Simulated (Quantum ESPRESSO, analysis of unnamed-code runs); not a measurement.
Entries from a set of simulations; values are calculated unless marked as measured.

## LiBr (Fm-3m):H_i (+1), modes by finite differences (Quantum ESPRESSO)

The cell holds 55 atoms: 27 Li, 27 Br and 1 H. Cell: a = 11.687 Å, b = 11.687 Å, c = 11.687 Å, α = 60.0°, β = 60.0°, γ = 60.0°. It derives from LiBr. Nearest the centre at fractional (0.417, 0.583, 0.583): H55 at 1.28 Å, Br28 at 1.29 Å, Li35 at 1.71 Å, Br16 at 2.73 Å, Br34 at 3.09 Å, Br12 at 3.09 Å, Br30 at 3.14 Å, Li51 at 3.20 Å. The cell carries charge +1.

```yaml
method: Quantum ESPRESSO plane-wave DFT, PBE, GBRV 1.5 PBE potentials; relaxation of all atoms of a defect supercell at fixed charge in a uniform background (and 2 further levels or steps)
program: Quantum ESPRESSO 7.5 and analysis of the unnamed code runs 0.2.0
settings_of_one_run: cutoff 612.256 eV, 143 bands, valence Br: 7.0, Li: 3.0, H: 1.0 e, potential kinds Br: us, Li: us, H: us
cost: 31 runs, 61 min in all on 4 MPI ranks of Arm Neoverse V1, shared host (the runs of this entry)
notes: The cell carries charge +1 in a uniform background. Limits: harmonic modes at zero temperature, one cell at the zone centre, and PBE’s own bond lengths, which move frequencies by a few per cent; hydrogen in a bridge or a short hydrogen bond is strongly anharmonic, and modes on the outer displaced atoms depend on the cut.
atoms_displaced: 5
highest_modes: 1017, 770, 644, 288 cm⁻¹
highest_mode_lies_on: H55, share 0.98
```

The highest mode lies at 1017 cm⁻¹, with a share of 0.98 on H55. In the relaxed cell the nearest neighbours of H55 are Br28 at 1.69 Å, Br16 at 1.72 Å and Li35 at 2.37 Å.

[Logs are printed without paths, hosts, clocks, repeated set-up lines and the standing remarks that a program may print on its own settings, such as how far it seeks lower states.]

[Hosts, paths, dates, database ids (printed as entryN), source tags and the programs' standing remarks are cut or masked in the printed files.]
